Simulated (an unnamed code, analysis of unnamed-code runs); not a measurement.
# V_Cl in SrCl2 (Fm-3m), charge +1

Wanted: the geometry of V_Cl at charge +1 in SrCl2 (Fm-3m), and the states that it brings. We take a cell of 135 host atoms with 1 Cl taken out.

Calculated with the unnamed code; plane-wave PAW DFT, LDA; relaxation and single points of a defect supercell at fixed charge in a uniform background.

### 1. The structure

The cell holds 134 atoms: 45 Sr and 89 Cl. Cell: a = 14.429 Å, b = 14.429 Å, c = 24.048 Å, α = 60.0°, β = 60.0°, γ = 60.0°. It derives from SrCl2 (space group Fm-3m). Nearest the centre at fractional (0.250, 0.583, 0.550): Sr84 at 2.95 Å, Sr39 at 2.95 Å, Sr69 at 2.95 Å, Sr81 at 2.95 Å, Cl41 at 3.40 Å, Cl71 at 3.40 Å, Cl26 at 3.40 Å, Cl38 at 3.40 Å. The cell carries charge +1.

The host's dielectric constants go in as inputs: 3.02 for the electrons alone, 7.80 with the ions, from a response run on this crystal (DFPT, PBEsol) at that run's own cell.

The cell's shortest repeat is 14.4 Å.

### 2. Relaxing the atoms, LDA

Random displacements of about 0.05 Å break the site symmetry at the start, so that the relaxation can reach a distorted minimum if there is one. Forces are taken at the zone centre alone. The cell holds 1 electron fewer than the neutral one, with a uniform background that keeps it neutral on the whole.

qp1.relax_smeared/input.yaml reads:

```yaml
crystal:
  lattice:
    - [0.0, 3.40095888, 3.40095888]
    - [3.40095888, 0.0, 3.40095888]
    - [3.40095888, 3.40095888, 0.0]
  atoms:
    - { symbol: Sr, position: [0.0, 0.0, 0.0] }
    - { symbol: Cl, position: [0.75, 0.75, 0.75] }
    - { symbol: Cl, position: [0.25, 0.25, 0.25] }
  supercell: [3, 3, 5]
  defects: [{ vacancy: 22 }]
total_charge: 1
basis:
  ecutwfc: 420
  xc_grid: 2
hamiltonian:
  xc: lda
kpoints:
  mp_grid: { grid: [1, 1, 1] }
scf:
  occupations: { method: fermi_dirac, width: 0.01 }
  max_iter: 80
output:
  forces: true
  charged_corrections: { epsilon: 3.02, static_epsilon: 7.8 }
relax:
  f_tol: 0.01
  max_steps: 80
  random_displacement: { amplitude: 0.05, seed: 7 }
checkpoint:
  write: "../qp1.relax_smeared.run"
  compress: false
  write_wavefunctions: true
  write_every: 100000
```

The run is started by

```console
dft run input.yaml --threads 4 --pin off --max-ram 15073MiB --backend cpu --events-out ev --progress --plain --runs-dir out
```

Numbers of over 12 decimals in the logs are rounded to 6 here.

Output:

```text
[... repeated set-up lines and file paths are left out, and long positions are rounded to six places ...]
Engine: dft, aarch64-unknown-linux-gnu
Pseudopotentials: kind: paw
Pseudopotential: Sr, paw, valence charge 10, recommended cutoff 420 eV (normal), Sr.paw
Pseudopotential: Cl, paw, valence charge 7, recommended cutoff 420 eV (normal), Cl.paw
Functional definition: SPW92
  exchange = slater_x
  correlation = pw_c
Crystal: 134 atoms, lattice volume = 3540.354 Å³
Basis set: ecut = 420 eV, 69141 PW (Γ), exchange–correlation on 200×200×324 points (8 copies of the dense FFT grid, shifted against one another)
Bands: 670, of which v1, the nominal top of the filled ones, is band 536 counted from 1 (535 counted from 0)
Symmetry: 1 space group operations
k-points: 1
Non-local potential: Sr, projectors of the file, l = 0: 3, l = 1: 2, l = 2: 2
Non-local potential: Cl, projectors of the file, l = 0: 2, l = 1: 2, l = 2: 2
PAW form: soft (Blöchl's): semilocal exchange-correlation on the pseudo side does not see the compensation charge
PAW frozen core: Sr, regenerated for the run's functional, and the local potential with it (the file was generated under x = pbe(κ = 0.804, μ = 0.219515), c = pbe(β = 0.066725))
PAW frozen core: Cl, regenerated for the run's functional, and the local potential with it (the file was generated under x = pbe(κ = 0.804, μ = 0.219515), c = pbe(β = 0.066725))
PAW one-centre angular grid: Sr, 110 points (default); XC on 64 Gauss nodes
PAW one-centre angular grid: Cl, 110 points (default); XC on 64 Gauss nodes
Initial density: superposition of atomic densities (neutral atoms scaled as one to the charged cell's electrons: chi_scale 0, normalization atom), corrected by the library's trained network
Initial wavefunctions: pseudopotential atomic-orbital guess
Functional: x = slater, c = lda
SCF iter   1: F=—  HF=-248262.457315 eV  |F-HF|=—  |Δ(HF+E_count)|=         —  Δρ=6.23e-3  dr2=1.40e0  ethr=1.77e-3  ⟨swp⟩=11.0  Hψ=3705  notcnv=0  defer=114
preconditioner: auto → Resta (q_TF=auto, 2.236 Å⁻¹)  ε∞=3.1  [insulator: Δε(μ)=3.303 eV  Ē_g=13.580 eV  σ=0.010 eV  W_gap=1.00  n_scr=660 (ndim 8)  ℏωp=19.6 eV  f_vac=0.079  D(μ)=0.00/eV (n_scr^D=0)  ε∞_Penn≈3.1]
SCF iter   2: F=—  HF=-248262.112213 eV  |F-HF|=—  |Δ(HF+E_count)|=   3.45e-1  Δρ=3.15e-3  dr2=3.10e-1  ethr=1.30e-4  ⟨swp⟩=3.0  Hψ=1045  notcnv=0  defer=130
SCF iter   3: F=—  HF=-248262.033792 eV  |F-HF|=—  |Δ(HF+E_count)|=   7.84e-2  Δρ=5.29e-4  dr2=1.53e-2  ethr=2.90e-5  ⟨swp⟩=3.0  Hψ=1035  notcnv=0  defer=130
SCF iter   4: F=—  HF=-248262.034778 eV  |F-HF|=—  |Δ(HF+E_count)|=   9.85e-4  Δρ=1.18e-4  dr2=1.25e-3  ethr=1.42e-6  ⟨swp⟩=3.0  Hψ=1039  notcnv=0  defer=130
SCF iter   5: F=—  HF=-248262.036658 eV  |F-HF|=—  |Δ(HF+E_count)|=   1.88e-3  Δρ=4.18e-5  dr2=1.41e-4  ethr=1.16e-7  ⟨swp⟩=3.0  Hψ=1211  notcnv=0  defer=130
SCF iter   6: F=—  HF=-248262.036734 eV  |F-HF|=—  |Δ(HF+E_count)|=   7.53e-5  Δρ=1.60e-5  dr2=1.48e-5  ethr=1.32e-8  ⟨swp⟩=2.0  Hψ=1032  notcnv=0  defer=130
SCF iter   7: F=-248262.036735 eV  HF=-248262.036735 eV  |F-HF|=3.61e-7  |Δ(HF+E_count)|=   9.96e-7  Δρ=3.64e-6  dr2=5.88e-7  ethr=2.33e-10  ⟨swp⟩=4.0  Hψ=2282  notcnv=0
SCF 1 converged in 7 iterations: F = -248262.036735 eV  dr2 = 5.88e-7
  greatest PAW one-centre occupation: 0.986 electrons in one spin orbital (limit 2), on the Sr atom at site 119 (counted from 0), in its partial waves of l = 0
relax step   1: F+E_penalty+E_count = -248262.03673493 eV  Δ(F+E_penalty+E_count) = +0.000e0 eV  max|allowed force component| = 9.112e-1 eV/Å  Δτ_max = 0.0000 Å  (7 SCF iters, dr2 threshold 2.50e-6 eV, accepted)
[... the SCF cycles and remarks between the steps are left out from here to the last step ...]
relax step   2: F+E_penalty+E_count = -248263.35445245 eV  Δ(F+E_penalty+E_count) = -1.318e0 eV  max|allowed force component| = 3.400e-1 eV/Å  Δτ_max = 0.1949 Å  (6 SCF iters, dr2 threshold 5.19e-5 eV, accepted)
relax step   3: F+E_penalty+E_count = -248263.73237730 eV  Δ(F+E_penalty+E_count) = -3.779e-1 eV  max|allowed force component| = 5.003e-2 eV/Å  Δτ_max = 0.1800 Å  (6 SCF iters, dr2 threshold 7.22e-6 eV, accepted)
relax step   4: F+E_penalty+E_count = -248263.74047639 eV  Δ(F+E_penalty+E_count) = -8.099e-3 eV  max|allowed force component| = 2.391e-2 eV/Å  Δτ_max = 0.0304 Å  (6 SCF iters, dr2 threshold 1.56e-7 eV, accepted)
SCF iter   1: F=—  HF=-248263.740864 eV  |F-HF|=—  |Δ(HF+E_count)|=         —  Δρ=2.10e-4  dr2=2.78e-3  ethr=1.23e-6  ⟨swp⟩=6.0  Hψ=2076  notcnv=0  defer=125
SCF iter   2: F=—  HF=-248263.740037 eV  |F-HF|=—  |Δ(HF+E_count)|=   8.26e-4  Δρ=8.74e-5  dr2=3.78e-4  ethr=2.59e-7  ⟨swp⟩=2.0  Hψ=1188  notcnv=0  defer=125
SCF iter   3: F=—  HF=-248263.739965 eV  |F-HF|=—  |Δ(HF+E_count)|=   7.26e-5  Δρ=2.10e-5  dr2=1.37e-5  ethr=3.53e-8  ⟨swp⟩=2.0  Hψ=985  notcnv=0  defer=125
SCF iter   4: F=—  HF=-248263.741158 eV  |F-HF|=—  |Δ(HF+E_count)|=   1.19e-3  Δρ=3.63e-6  dr2=8.11e-7  ethr=1.28e-9  ⟨swp⟩=2.0  Hψ=1070  notcnv=0  defer=125
SCF iter   5: F=-248263.741159 eV  HF=-248263.741159 eV  |F-HF|=4.90e-8  |Δ(HF+E_count)|=   2.26e-7  Δρ=1.13e-6  dr2=9.36e-8  ethr=9.33e-12  ⟨swp⟩=5.0  Hψ=2278  notcnv=0
SCF 5 converged in 5 iterations: F = -248263.741159 eV  dr2 = 9.36e-8
relax step   5: F+E_penalty+E_count = -248263.74115860 eV  Δ(F+E_penalty+E_count) = -6.822e-4 eV  max|allowed force component| = 5.746e-3 eV/Å  Δτ_max = 0.0105 Å  (5 SCF iters, accepted)
NSCF: frozen V_eff on 1 k-points
the band table was solved once a step of the walk had ended and its energy, with any forces and stress, was formed, with the checks that follow a solve (2659 applications of the Hamiltonian). They found nothing against the state; [...]
SCF converged after 5 iterations
Free energy (F): -248263.741159 eV
Harris-Foulkes:  -248263.741159 eV  (|F-HF|=4.90e-8)
Internal energy: -248263.741159 eV  (E = F + TS)
E sigma→0 (E₀):  -248263.741159 eV
Fermi energy:    5.926842 eV
--- Per-component energies (eV) ---
  E_band       = -6136.126064
  E_kinetic    = 25468.603204
  E_local      = -51645.696980  (includes V_loc(G=0)·N_el)
  E_nonlocal   = 11963.128133
  E_hartree    = 14021.667471
  E_xc         = -17205.450252
  E_vxc        = -18166.834984  (∫ρ·V_xc dr)
  E_paw        = -172521.461472  (= ΣΔE_a)
  E_vpaw       = -1798.673199  (= ΣTr[D̂ρ^β])
  E_aug_tail   = 0.008779  (compensation charges beyond the density's cutoff)
  E_ewald      = -58374.729900
  E_core_change = 30.189858  (= ΣΔE_core)
  E_smearing   = -0.000000  (= −TS)
  E_closure    = 0.000000  (closes the sum)
  E_deformation_potential = 12.374008  (in the stress; not in F)
  Σ components = -248263.741159   (vs F -248263.741159, Δ=0.00e0)
--- Forces (eV/Å), atoms counted from 1 ---
  atom   1  Sr     0.00031667    -0.00009735     0.00123678
  atom   2  Cl    -0.00054045    -0.00128697     0.00077883
  [... 23 atoms left out ...]
  atom  26  Cl     0.00048027     0.00078791    -0.00093438
  [... 11 atoms left out ...]
  atom  38  Cl    -0.00075726    -0.00056135     0.00026386
  atom  39  Sr    -0.00197402    -0.00292758     0.00175282
  [... 1 atom left out ...]
  atom  41  Cl     0.00183465     0.00122336    -0.00081608
  [... 26 atoms left out ...]
  atom  68  Cl    -0.00093120    -0.00016151    -0.00007508
  atom  69  Sr    -0.00255171    -0.00218288     0.00237012
  [... 1 atom left out ...]
  atom  71  Cl    -0.00047057     0.00153483    -0.00088639
  [... 9 atoms left out ...]
  atom  81  Sr     0.00205049     0.00124236    -0.00266724
  [... 1 atom left out ...]
  atom  83  Cl     0.00019454     0.00057505     0.00024139
  atom  84  Sr    -0.00235139    -0.00260344     0.00332912
  [... 50 atoms left out ...]
  max |Σ_I F_I| component: 7.37e-6 eV/Å
--- Charged-cell corrections in eV (Makov–Payne, q = +1.000 e, ε = 7.800) ---
  F (periodic)     = -248263.741159  (uncorrected; the corrections below are reported, never added to it)
  E_corr1          = +0.164289  (monopole, q²α_M/2εL)
  F Makov-Payne    = -248263.576870  (F + E_corr1; no measured alignment; for a localised charge, not one spread in a band: unchecked)
  no potential alignment in this run, which stands beside a crystal: run the host's input off dft write-host-input, and read the two finished runs by dft place-levels (neither reads a slab, a wire or a sheet, whose cell leaves a vacuum)
--- Band table (eV) ---
  k-point 0: bands = ["-29.0332", "-29.0320", "-29.0317", "-29.0195", [... 662 left out ...] "10.8948", "10.9108", "10.9206", "10.9532"]
--- Relaxed structure (5 steps of the walk, 5 accepted, 0 SCFs on fresh bases) ---
  F+E_penalty+E_count = -248263.74115860 eV   max|allowed force component| = 5.746e-3 eV/Å
  atoms:
    - { symbol: Sr, position: [-0.001004, 0.000672, 0.000392] }
    - { symbol: Cl, position: [0.249519, 0.251070, 0.149877] }
    [... 23 atoms left out ...]
    - { symbol: Cl, position: [0.096521, 0.430046, 0.642028] }
    [... 11 atoms left out ...]
    - { symbol: Cl, position: [0.097091, 0.736578, 0.458034] }
    - { symbol: Sr, position: [-0.018388, 0.672645, 0.603995] }
    [... 1 atom left out ...]
    - { symbol: Cl, position: [0.096558, 0.736898, 0.642036] }
    [... 26 atoms left out ...]
    - { symbol: Cl, position: [0.403053, 0.430618, 0.458040] }
    - { symbol: Sr, position: [0.339126, 0.315138, 0.603998] }
    [... 1 atom left out ...]
    - { symbol: Cl, position: [0.403361, 0.430074, 0.642076] }
    [... 9 atoms left out ...]
    - { symbol: Sr, position: [0.340201, 0.673690, 0.387663] }
    [... 1 atom left out ...]
    - { symbol: Cl, position: [0.403060, 0.736577, 0.458045] }
    - { symbol: Sr, position: [0.339139, 0.672645, 0.604015] }
    [... 50 atoms left out ...]
```

Run time: 5 min. Hardware: 4 threads of Arm Neoverse V2, shared host; peak memory 5.8 GiB; 19 min of CPU time.

Step by step:

| step | energy less that of the first step (eV) | largest force component (eV/Å) |
| --- | --- | --- |
| 1 | 0.0000 | 0.9112 |
| 2 | -1.3177 | 0.3400 |
| 3 | -1.6956 | 0.0500 |
| 4 | -1.7037 | 0.0239 |
| 5 | -1.7044 | 0.0057 |

The atoms that moved most (Å, from the sites as typed, ahead of the random displacement, the mean shift of all atoms taken out):

| atom | dx | dy | dz | length |
| --- | --- | --- | --- | --- |
| Cl68 | 0.277 | -0.003 | 0.003 | 0.277 |
| Cl38 | -0.002 | 0.277 | 0.003 | 0.277 |
| Cl83 | -0.002 | -0.002 | -0.276 | 0.276 |
| Cl41 | -0.271 | -0.001 | 0.001 | 0.271 |
| Cl71 | 0.000 | -0.271 | 0.001 | 0.271 |
| Cl26 | -0.001 | -0.001 | 0.271 | 0.271 |
| Sr81 | -0.140 | -0.140 | 0.141 | 0.243 |
| Sr84 | 0.127 | 0.127 | 0.120 | 0.216 |

The largest force component ends at 0.0057 eV/Å, within the tolerance of 0.01 eV/Å. The energy fell by 1.70 eV, counted from the randomly displaced start.

The atoms nearest to the centre after the run:

| atom | distance (Å) |
| --- | --- |
| Cl68 | 3.122 |
| Cl38 | 3.124 |
| Cl83 | 3.125 |
| Cl26 | 3.130 |
| Cl71 | 3.130 |
| Cl41 | 3.132 |
| Sr69 | 3.160 |
| Sr39 | 3.162 |
| Sr84 | 3.163 |
| Sr81 | 3.188 |

(Part 1 of 2 ends here.)

[Logs are printed without paths, hosts, clocks, repeated set-up lines and the standing remarks that a program may print on its own settings, such as how far it seeks lower states.]

[Hosts, paths, dates, database ids (printed as entryN), source tags and the programs' standing remarks are cut or masked in the printed files.]

[A defect's name tells the site on which it was built; relaxed atoms can leave that site.]

[For some hosts the program warned that the k-mesh of the response run may be too coarse for force constants and the static dielectric constant; such warnings are not shown here.]
